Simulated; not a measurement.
**Charge state +1 of H_i (antibonding, by N) in GaN (F-43m)**

One charge state (+1) of a hydrogen interstitial in GaN (F-43m), run in a cell of 54 host atoms with 1 H put in.

Calculated with an electronic-structure code; plane-wave PAW DFT, r2SCAN; relaxation and single points of a defect supercell at fixed charge in a uniform background.

**1. The structure**

The cell holds 55 atoms: 27 Ga, 27 N and 1 H. Its edges and angles: a = 9.399 Å, b = 9.399 Å, c = 9.399 Å, α = 60.0°, β = 60.0°, γ = 60.0°. It derives from GaN (space group F-43m). Nearest the centre at fractional (0.461, 0.461, 0.285): H55 at 0.00 Å, N28 at 1.01 Å, Ga27 at 1.85 Å, Ga33 at 1.85 Å, Ga45 at 1.85 Å, N26 at 2.38 Å, N44 at 2.38 Å, N32 at 2.38 Å. The cell carries charge +1.

Coordinates:

```xyz
55
Lattice="0.0000 6.6461 6.6461 6.6461 0.0000 6.6461 6.6461 6.6461 0.0000" Properties=species:S:1:pos:R:3 pbc="T T T"
Ga    0.0000    0.0000    0.0000
N     1.1077    1.1077    1.1077
Ga    2.2154    2.2154    0.0000
N     3.3230    3.3230    1.1077
Ga    4.4307    4.4307    0.0000
N     5.5384    5.5384    1.1077
Ga    2.2154    0.0000    2.2154
N     3.3230    1.1077    3.3230
Ga    4.4307    2.2154    2.2154
N     5.5384    3.3230    3.3230
Ga    6.6461    4.4307    2.2154
N     7.7538    5.5384    3.3230
Ga    4.4307    0.0000    4.4307
N     5.5384    1.1077    5.5384
Ga    6.6461    2.2154    4.4307
N     7.7538    3.3230    5.5384
Ga    8.8614    4.4307    4.4307
N     9.9691    5.5384    5.5384
Ga    0.0000    2.2154    2.2154
N     1.1077    3.3230    3.3230
Ga    2.2154    4.4307    2.2154
N     3.3230    5.5384    3.3230
Ga    4.4307    6.6461    2.2154
N     5.5384    7.7538    3.3230
Ga    2.2154    2.2154    4.4307
N     3.3230    3.3230    5.5384
Ga    4.4307    4.4307    4.4307
N     5.5384    5.5384    5.5384
Ga    6.6461    6.6461    4.4307
N     7.7538    7.7538    5.5384
Ga    4.4307    2.2154    6.6461
N     5.5384    3.3230    7.7538
Ga    6.6461    4.4307    6.6461
N     7.7538    5.5384    7.7538
Ga    8.8614    6.6461    6.6461
N     9.9691    7.7538    7.7538
Ga    0.0000    4.4307    4.4307
N     1.1077    5.5384    5.5384
Ga    2.2154    6.6461    4.4307
N     3.3230    7.7538    5.5384
Ga    4.4307    8.8614    4.4307
N     5.5384    9.9691    5.5384
Ga    2.2154    4.4307    6.6461
N     3.3230    5.5384    7.7538
Ga    4.4307    6.6461    6.6461
N     5.5384    7.7538    7.7538
Ga    6.6461    8.8614    6.6461
N     7.7538    9.9691    7.7538
Ga    4.4307    4.4307    8.8614
N     5.5384    5.5384    9.9691
Ga    6.6461    6.6461    8.8614
N     7.7538    7.7538    9.9691
Ga    8.8614    8.8614    8.8614
N     9.9691    9.9691    9.9691
H     4.9529    4.9529    6.1239
```

The host's dielectric constants go in as inputs: 6.00 for the electrons alone, 10.56 with the ions, computed on the host (DFPT, PBEsol, on the r2SCAN cell), and a cell off the functional's own equilibrium shifts the ionic part.

The relaxed host is scaled by −1.5 % along all axes; the dielectric constants are those of the unstrained host.

The cell's shortest repeat is 9.4 Å.

**2. Geometry, r2SCAN**

Each atom starts 0.05 Å or so off its site in a random direction: a symmetric start keeps its symmetry, and would miss off-centre moves and Jahn–Teller distortions. Forces are taken on a 2×2×2 shifted mesh. The cell holds 1 electron fewer than the neutral one, with a uniform background that keeps it neutral on the whole.

Contents of qp1.relax/input.yaml:

```yaml
crystal:
  lattice:
    - [0.0, 6.64608147, 6.64608147]
    - [6.64608147, 0.0, 6.64608147]
    - [6.64608147, 6.64608147, 0.0]
  atoms:
    - { symbol: Ga, position: [0.0, 0.0, 0.0] }
    - { symbol: "N", position: [0.08333333, 0.08333333, 0.08333333] }
    - { symbol: Ga, position: [0.0, 0.0, 0.33333333] }
    - { symbol: "N", position: [0.08333333, 0.08333333, 0.41666667] }
    - { symbol: Ga, position: [0.0, 0.0, 0.66666667] }
    - { symbol: "N", position: [0.08333333, 0.08333333, 0.75] }
    - { symbol: Ga, position: [0.0, 0.33333333, 0.0] }
    - { symbol: "N", position: [0.08333333, 0.41666667, 0.08333333] }
    - { symbol: Ga, position: [0.0, 0.33333333, 0.33333333] }
    - { symbol: "N", position: [0.08333333, 0.41666667, 0.41666667] }
    - { symbol: Ga, position: [0.0, 0.33333333, 0.66666667] }
    - { symbol: "N", position: [0.08333333, 0.41666667, 0.75] }
    - { symbol: Ga, position: [0.0, 0.66666667, 0.0] }
    - { symbol: "N", position: [0.08333333, 0.75, 0.08333333] }
    - { symbol: Ga, position: [0.0, 0.66666667, 0.33333333] }
    - { symbol: "N", position: [0.08333333, 0.75, 0.41666667] }
    - { symbol: Ga, position: [0.0, 0.66666667, 0.66666667] }
    - { symbol: "N", position: [0.08333333, 0.75, 0.75] }
    - { symbol: Ga, position: [0.33333333, 0.0, 0.0] }
    - { symbol: "N", position: [0.41666667, 0.08333333, 0.08333333] }
    - { symbol: Ga, position: [0.33333333, 0.0, 0.33333333] }
    - { symbol: "N", position: [0.41666667, 0.08333333, 0.41666667] }
    - { symbol: Ga, position: [0.33333333, 0.0, 0.66666667] }
    - { symbol: "N", position: [0.41666667, 0.08333333, 0.75] }
    - { symbol: Ga, position: [0.33333333, 0.33333333, 0.0] }
    - { symbol: "N", position: [0.41666667, 0.41666667, 0.08333333] }
    - { symbol: Ga, position: [0.33333333, 0.33333333, 0.33333333] }
    - { symbol: "N", position: [0.41666667, 0.41666667, 0.41666667] }
    - { symbol: Ga, position: [0.33333333, 0.33333333, 0.66666667] }
    - { symbol: "N", position: [0.41666667, 0.41666667, 0.75] }
    - { symbol: Ga, position: [0.33333333, 0.66666667, 0.0] }
    - { symbol: "N", position: [0.41666667, 0.75, 0.08333333] }
    - { symbol: Ga, position: [0.33333333, 0.66666667, 0.33333333] }
    - { symbol: "N", position: [0.41666667, 0.75, 0.41666667] }
    - { symbol: Ga, position: [0.33333333, 0.66666667, 0.66666667] }
    - { symbol: "N", position: [0.41666667, 0.75, 0.75] }
    - { symbol: Ga, position: [0.66666667, 0.0, 0.0] }
    - { symbol: "N", position: [0.75, 0.08333333, 0.08333333] }
    - { symbol: Ga, position: [0.66666667, 0.0, 0.33333333] }
    - { symbol: "N", position: [0.75, 0.08333333, 0.41666667] }
    - { symbol: Ga, position: [0.66666667, 0.0, 0.66666667] }
    - { symbol: "N", position: [0.75, 0.08333333, 0.75] }
    - { symbol: Ga, position: [0.66666667, 0.33333333, 0.0] }
    - { symbol: "N", position: [0.75, 0.41666667, 0.08333333] }
    - { symbol: Ga, position: [0.66666667, 0.33333333, 0.33333333] }
    - { symbol: "N", position: [0.75, 0.41666667, 0.41666667] }
    - { symbol: Ga, position: [0.66666667, 0.33333333, 0.66666667] }
    - { symbol: "N", position: [0.75, 0.41666667, 0.75] }
    - { symbol: Ga, position: [0.66666667, 0.66666667, 0.0] }
    - { symbol: "N", position: [0.75, 0.75, 0.08333333] }
    - { symbol: Ga, position: [0.66666667, 0.66666667, 0.33333333] }
    - { symbol: "N", position: [0.75, 0.75, 0.41666667] }
    - { symbol: Ga, position: [0.66666667, 0.66666667, 0.66666667] }
    - { symbol: "N", position: [0.75, 0.75, 0.75] }
    - { symbol: H, position: [0.460716, 0.460716, 0.284518] }
  host:
    repeats: [3, 3, 3]
    atoms:
      - { symbol: Ga, position: [0.0, 0.0, 0.0] }
      - { symbol: "N", position: [0.25, 0.25, 0.25] }
total_charge: 1
basis:
  ecutwfc: 500
  xc_grid: 2
hamiltonian:
  xc: r2scan
  pseudopotentials: { kind: paw, paw: { folder: soft_1 } }
kpoints:
  mp_grid: { grid: [2, 2, 2], shift: [0.5, 0.5, 0.5] }
scf:
  occupations: { method: fixed }
  max_iter: 100
output:
  forces: true
  charged_corrections:
    epsilon: 6.0
    static_epsilon: 10.56
    defect_position: [0.460716, 0.460716, 0.284518]
relax:
  f_tol: 0.02
  max_steps: 80
  random_displacement: { amplitude: 0.05, seed: 7830 }
checkpoint:
  write: "../qp1.relax.run"
  compress: false
  write_wavefunctions: true
  write_every: 100000
```

Launch:

```console
> dft run input.yaml --threads 4 --pin off --max-ram 7536MiB --backend cpu --events-out ev --progress --plain --runs-dir out
```

Numbers of over 12 decimals in the logs are rounded to 6 here.

What it wrote:

```text
[... repeated set-up lines and file paths are left out, and long positions are rounded to six places ...]
Engine: dft, aarch64-unknown-linux-gnu
Pseudopotentials: kind: paw
Pseudopotential: Ga, paw, valence charge 13, recommended cutoff 500 eV (meta_gga), soft_1/Ga.paw
Pseudopotential: N, paw, valence charge 5, recommended cutoff 500 eV (meta_gga), soft_1/N.paw
Pseudopotential: H, paw, valence charge 1, recommended cutoff 500 eV (meta_gga), soft_1/H.paw
Functional definition: r2SCAN
  parameter k0 = 0.174
  parameter k1 = 0.065
  parameter a1 = 4.9479
  exchange = r2scan_x(k0 = k0, k1 = k1, a1 = a1)
  correlation = r2scan_c
Crystal: 55 atoms, lattice volume = 587.120 Å³
Basis set: ecut = 500 eV, 15009 PW (Γ), exchange–correlation on 144×144×144 points (8 copies of the dense FFT grid, shifted against one another)
Bands: 298, of which v1, the nominal top of the filled ones, is band 243 counted from 1 (242 counted from 0)
Symmetry: 1 space group operations
k-points: 4 of 8 (time reversal used)
Non-local potential: Ga, projectors of the file, l = 0: 2, l = 1: 2, l = 2: 3, l = 3: 1
Non-local potential: N, projectors of the file, l = 0: 2, l = 1: 2, l = 2: 1
Non-local potential: H, projectors of the file, l = 0: 2, l = 1: 1
PAW form: soft (Blöchl's): semilocal exchange-correlation on the pseudo side does not see the compensation charge
PAW frozen core: Ga, regenerated for the run's functional (the file was generated under x = pbe(κ = 0.804, μ = 0.219515), c = pbe(β = 0.066725))
PAW frozen core: N, regenerated for the run's functional (the file was generated under x = pbe(κ = 0.804, μ = 0.219515), c = pbe(β = 0.066725))
PAW one-centre angular grid: Ga, 590 points (default); XC on 160 Gauss nodes
PAW one-centre angular grid: N, 302 points (default); XC on 160 Gauss nodes
PAW one-centre angular grid: H, 302 points (default); XC on 160 Gauss nodes
Initial density: superposition of atomic densities (chi_scale 0.1, normalization cell, long waves kept (reshape's long-wave potential 0.04 eV rms))
Initial wavefunctions: pseudopotential atomic-orbital guess
Functional: x = r2scan, c = r2scan; τ floored in thin density (d = 2e-4 eV/Å³)
SCF iter   1: F=—  HF=-112801.744932 eV  |F-HF|=—  |Δ(HF+E_count)|=         —  Δρ=1.28e-1  dr2=7.66e1  dr2_τ=8.76e0  ethr=3.10e-3  ⟨swp⟩=4.2  Hψ=3135  notcnv=0  defer=203
preconditioner: auto → Resta (q_TF=auto, 2.644 Å⁻¹)  ε∞=4.4  [insulator: Δε(μ)=3.576 eV  Ē_g=18.375 eV  n_scr=168 (ndim 8)  ℏωp=33.8 eV  f_vac=0.000  ε∞_Penn≈4.4]
SCF iter   2: F=—  HF=-112784.407952 eV  |F-HF|=—  |Δ(HF+E_count)|=    1.73e1  Δρ=5.54e-2  dr2=1.06e1  dr2_τ=1.06e0  ethr=3.10e-3  ⟨swp⟩=3.0  Hψ=2302  notcnv=0  defer=212
SCF iter   3: F=—  HF=-112785.170492 eV  |F-HF|=—  |Δ(HF+E_count)|=   7.63e-1  Δρ=1.89e-2  dr2=1.60e0  dr2_τ=1.02e-1  ethr=2.17e-3  ⟨swp⟩=2.0  Hψ=1308  notcnv=0  defer=208
SCF iter   4: F=—  HF=-112785.085994 eV  |F-HF|=—  |Δ(HF+E_count)|=   8.45e-2  Δρ=4.43e-3  dr2=6.66e-2  dr2_τ=4.55e-3  ethr=3.30e-4  ⟨swp⟩=3.2  Hψ=1979  notcnv=0  defer=212
SCF iter   5: F=—  HF=-112785.127162 eV  |F-HF|=—  |Δ(HF+E_count)|=   4.12e-2  Δρ=2.10e-3  dr2=2.50e-2  dr2_τ=4.05e-3  ethr=1.37e-5  ⟨swp⟩=3.0  Hψ=2383  notcnv=0  defer=212
SCF iter   6: F=—  HF=-112785.120931 eV  |F-HF|=—  |Δ(HF+E_count)|=   6.23e-3  Δρ=3.74e-4  dr2=8.30e-4  dr2_τ=4.64e-5  ethr=5.15e-6  ⟨swp⟩=3.0  Hψ=2307  notcnv=0  defer=212
SCF iter   7: F=—  HF=-112785.121129 eV  |F-HF|=—  |Δ(HF+E_count)|=   1.98e-4  Δρ=1.53e-4  dr2=8.60e-5  dr2_τ=9.50e-6  ethr=1.71e-7  ⟨swp⟩=2.0  Hψ=2114  notcnv=0  defer=212
SCF iter   8: F=—  HF=-112785.121128 eV  |F-HF|=—  |Δ(HF+E_count)|=   9.79e-7  Δρ=5.43e-5  dr2=1.28e-5  dr2_τ=6.37e-7  ethr=2.06e-9  ⟨swp⟩=5.0  Hψ=4648  notcnv=0
SCF iter   9: F=-112785.121136 eV  HF=-112785.121137 eV  |F-HF|=8.27e-7  |Δ(HF+E_count)|=   8.65e-6  Δρ=2.02e-5  dr2=2.11e-6  dr2_τ=2.35e-7  ethr=2.06e-9  ⟨swp⟩=4.0  Hψ=3263  notcnv=0
SCF 1 converged in 9 iterations: F = -112785.121136 eV  dr2 = 2.11e-6
  greatest PAW one-centre occupation: 0.995 electrons in one spin orbital (limit 2), on the Ga atom at site 26 (counted from 0), in its partial waves of l = 2
relax step   1: F+E_penalty+E_count = -112785.12113608 eV  Δ(F+E_penalty+E_count) = +0.000e0 eV  max|allowed force component| = 3.585e0 eV/Å  Δτ_max = 0.0000 Å  (9 SCF iters, dr2 threshold 1.00e-5 eV, accepted)
[... the SCF cycles and remarks between the steps are left out from here to the last step ...]
relax step   2: F+E_penalty+E_count = -112786.90068666 eV  Δ(F+E_penalty+E_count) = -1.780e0 eV  max|allowed force component| = 1.171e0 eV/Å  Δτ_max = 0.1159 Å  (6 SCF iters, dr2 threshold 1.00e-4 eV, accepted)
relax step   3: F+E_penalty+E_count = -112787.36303031 eV  Δ(F+E_penalty+E_count) = -4.623e-1 eV  max|allowed force component| = 2.941e-1 eV/Å  Δτ_max = 0.0842 Å  (6 SCF iters, dr2 threshold 8.56e-5 eV, accepted)
relax step   4: F+E_penalty+E_count = -112787.38860640 eV  Δ(F+E_penalty+E_count) = -2.558e-2 eV  max|allowed force component| = 1.483e-1 eV/Å  Δτ_max = 0.0299 Å  (6 SCF iters, dr2 threshold 5.46e-6 eV, accepted)
relax step   5: F+E_penalty+E_count = -112787.39027724 eV  Δ(F+E_penalty+E_count) = -1.671e-3 eV  max|allowed force component| = 2.315e-2 eV/Å  Δτ_max = 0.0106 Å  (5 SCF iters, dr2 threshold 1.39e-6 eV, accepted)
SCF iter   1: F=—  HF=-112787.390319 eV  |F-HF|=—  |Δ(HF+E_count)|=         —  Δρ=1.32e-4  dr2=4.20e-5  dr2_τ=6.10e-5  ethr=8.01e-8  ⟨swp⟩=4.0  Hψ=2680  notcnv=0  defer=212
SCF iter   2: F=—  HF=-112787.390313 eV  |F-HF|=—  |Δ(HF+E_count)|=   6.05e-6  Δρ=6.65e-5  dr2=8.86e-6  dr2_τ=2.59e-7  ethr=8.63e-9  ⟨swp⟩=2.0  Hψ=2201  notcnv=0  defer=193
SCF iter   3: F=—  HF=-112787.390313 eV  |F-HF|=—  |Δ(HF+E_count)|=   2.37e-7  Δρ=1.13e-5  dr2=5.41e-7  dr2_τ=7.15e-8  ethr=1.82e-9  ⟨swp⟩=2.0  Hψ=1920  notcnv=0  defer=193
SCF iter   4: F=-112787.390313 eV  HF=-112787.390313 eV  |F-HF|=3.97e-8  |Δ(HF+E_count)|=   2.42e-7  Δρ=4.48e-6  dr2=9.02e-8  dr2_τ=8.11e-9  ethr=2.06e-11  ⟨swp⟩=5.0  Hψ=4637  notcnv=0
SCF 6 converged in 4 iterations: F = -112787.390313 eV  dr2 = 9.02e-8
relax step   6: F+E_penalty+E_count = -112787.39031341 eV  Δ(F+E_penalty+E_count) = -3.617e-5 eV  max|allowed force component| = 9.436e-4 eV/Å  Δτ_max = 0.0013 Å  (4 SCF iters, accepted)
NSCF: frozen V_eff on 4 k-points
the band table was solved once a step of the walk had ended and its energy, with any forces and stress, was formed, with the checks that follow a solve (4721 applications of the Hamiltonian). They found nothing against the state; [...]
iter 1 solved again at ethr=1.86e-11 eV; its pass at ethr=3.10e-3 eV (dr2=9.02e-8 eV) is discarded
SCF iter   1: F=—  HF=-112787.390313 eV  |F-HF|=—  |Δ(HF+E_count)|=         —  Δρ=4.48e-6  dr2=9.02e-8  dr2_τ=8.11e-9  ethr=1.86e-11  ⟨swp⟩=1.0  Hψ=3312  notcnv=0
SCF iter   2: F=-112787.390313 eV  HF=-112787.390313 eV  |F-HF|=3.78e-9  |Δ(HF+E_count)|=   5.08e-9  Δρ=2.38e-6  dr2=3.02e-8  dr2_τ=1.10e-9  ethr=1.86e-11  ⟨swp⟩=4.0  Hψ=3901  notcnv=0
SCF 7 converged in 2 iterations: F = -112787.390313 eV  dr2 = 3.02e-8
NSCF: frozen V_eff on 4 k-points
the band table was solved once a step of the walk had ended and its energy, with any forces and stress, was formed, with the checks that follow a solve (3558 applications of the Hamiltonian). They found nothing against the state; [...]
SCF converged after 2 iterations
Free energy (F): -112787.390313 eV
Harris-Foulkes:  -112787.390313 eV  (|F-HF|=3.78e-9)
Internal energy: -112787.390313 eV  (E = F + TS)
E sigma→0 (E₀):  -112787.390313 eV
Fermi energy:    10.098666 eV
--- Per-component energies (eV) ---
  E_band       = -100.479467
  E_kinetic    = 6551.521435
  E_local      = -37171.438920  (includes V_loc(G=0)·N_el)
  E_nonlocal   = -1429.394047
  E_hartree    = 23879.748398
  E_xc         = -3147.787006
  E_vxc        = -3807.779102  (∫ρ·V_xc dr)
  E_paw        = -57821.627223  (= ΣΔE_a)
  E_vpaw       = -12209.882615  (= ΣTr[D̂ρ^β])
  E_aug_tail   = 0.000230  (compensation charges beyond the density's cutoff)
  E_vtau       = 206.996365  (kinetic-family band-sum trace: ∫τ·v_τ [+ j·A + Jᵃ·Aᵃ] dr)
  E_ewald      = -43629.982166
  E_core_change = -18.431014  (= ΣΔE_core)
  E_smearing   = -0.000000  (= −TS)
  E_closure    = -0.000000  (closes the sum)
  E_deformation_potential = 18.978570  (in the stress; not in F)
  Σ components = -112787.390313   (vs F -112787.390313, Δ=0.00e0)
--- Forces (eV/Å), atoms counted from 1 ---
  atom   1  Ga    -0.00010209    -0.00013061    -0.00002699
  atom   2  N      0.00004958     0.00001927    -0.00006599
  [... 23 atoms left out ...]
  atom  26  N     -0.00025196    -0.00040658     0.00058301
  atom  27  Ga     0.00035772     0.00001274     0.00011146
  atom  28  N     -0.00037192    -0.00107558    -0.00002992
  [... 2 atoms left out ...]
  atom  31  Ga    -0.00014475     0.00071824     0.00008868
  atom  32  N     -0.00064444    -0.00031974     0.00008795
  atom  33  Ga    -0.00018238    -0.00008966    -0.00039873
  [... 9 atoms left out ...]
  atom  43  Ga     0.00080915    -0.00041620     0.00003346
  atom  44  N     -0.00000416    -0.00075981    -0.00005376
  atom  45  Ga    -0.00032943    -0.00008516    -0.00008305
  [... 9 atoms left out ...]
  atom  55  H     -0.00026016     0.00045076     0.00090875
  max |Σ_I F_I| component: 3.74e-3 eV/Å
--- Charged-cell corrections in eV (Makov–Payne, q = +1.000 e, ε = 10.560) ---
  F (periodic)     = -112787.390313  (uncorrected; the corrections below are reported, never added to it)
  E_corr1          = +0.235174  (monopole, q²α_M/2εL)
  F Makov-Payne    = -112787.155140  (F + E_corr1; no measured alignment; for a localised charge, not one spread in a band: unchecked)
  no potential alignment in this run, which stands beside a crystal: run the host's input off dft write-host-input, and read the two finished runs by dft place-levels (neither reads a slab, a wire or a sheet, whose cell leaves a vacuum)
--- Band table (eV) ---
  k-point 0: bands = ["-7.7728", "-6.8197", "-6.3763", "-6.2108", [... 290 left out ...] "19.8604", "19.9961", "20.6296", "21.0952"]
  k-point 1: bands = ["-7.7611", "-6.6611", "-6.5031", "-6.3434", [... 290 left out ...] "19.5847", "19.9120", "20.2631", "20.4570"]
  [... further k-points left out ...]
--- Relaxed structure (6 steps of the walk, 6 accepted, 0 SCFs on fresh bases) ---
  F+E_penalty+E_count = -112787.39031341 eV   max|allowed force component| = 9.436e-4 eV/Å
  atoms:
    - { symbol: Ga, position: [-2.5780983632808438e-5, -0.001135, 0.001314] }
    - { symbol: N, position: [0.084293, 0.083190, 0.082885] }
    [... 23 atoms left out ...]
    - { symbol: N, position: [0.416112, 0.415000, 0.086115] }
    - { symbol: Ga, position: [0.324239, 0.323114, 0.335337] }
    - { symbol: N, position: [0.423261, 0.422148, 0.399048] }
    [... 2 atoms left out ...]
    - { symbol: Ga, position: [0.331611, 0.666329, 0.002402] }
    - { symbol: N, position: [0.416103, 0.749477, 0.086089] }
    - { symbol: Ga, position: [0.324292, 0.683904, 0.335309] }
    [... 9 atoms left out ...]
    - { symbol: Ga, position: [0.667440, 0.330501, 0.002401] }
    - { symbol: N, position: [0.750582, 0.415002, 0.086082] }
    - { symbol: Ga, position: [0.684980, 0.323199, 0.335302] }
    [... 9 atoms left out ...]
    - { symbol: H, position: [0.467915, 0.466924, 0.264610] }
```

Elapsed: 5.8 min, on 4 threads of Arm Neoverse V1, shared host; peak memory 5.1 GiB.

The steps of the relaxation:

```csv
step,energy less that of the first step (eV),largest force component (eV/Å)
1,0.0000,3.5850
2,-1.7796,1.1706
3,-2.2419,0.2941
4,-2.2675,0.1483
5,-2.2691,0.0232
6,-2.2692,0.0009
```

The atoms that moved most (Å, from the sites as typed, ahead of the random displacement, the mean shift of all atoms taken out):

```csv
atom,dx,dy,dz,length
H55,-0.092,-0.093,0.090,0.159
Ga27,-0.055,-0.055,-0.127,0.150
Ga33,0.127,-0.055,0.055,0.149
Ga45,-0.055,0.127,0.055,0.149
N28,-0.082,-0.081,0.081,0.141
N24,-0.014,-0.022,0.022,0.033
N30,-0.021,-0.021,0.014,0.033
N12,-0.021,-0.014,0.021,0.033
```

The largest force component ends at 0.0009 eV/Å, within the tolerance of 0.02 eV/Å. The energy fell by 2.27 eV, counted from the randomly displaced start.

Neighbours of H55 at the end:

```csv
atom,distance (Å)
N28,1.032
Ga27,2.030
Ga33,2.032
Ga45,2.032
N26,2.272
N32,2.274
N44,2.275
Ga31,2.714
Ga43,2.714
Ga49,2.716
```

(Part 1 of 2 ends here.)

[Logs are printed without paths, hosts, clocks, repeated set-up lines and the standing remarks that a program may print on its own settings, such as how far it seeks lower states.]

[Hosts, paths, dates, database ids (printed as entryN), source tags and the programs' standing remarks are cut or masked in the printed files.]

[A defect's name tells the site on which it was built; relaxed atoms can leave that site.]

[For some hosts the program warned that the k-mesh of the response run may be too coarse for force constants and the static dielectric constant; such warnings are not shown here.]
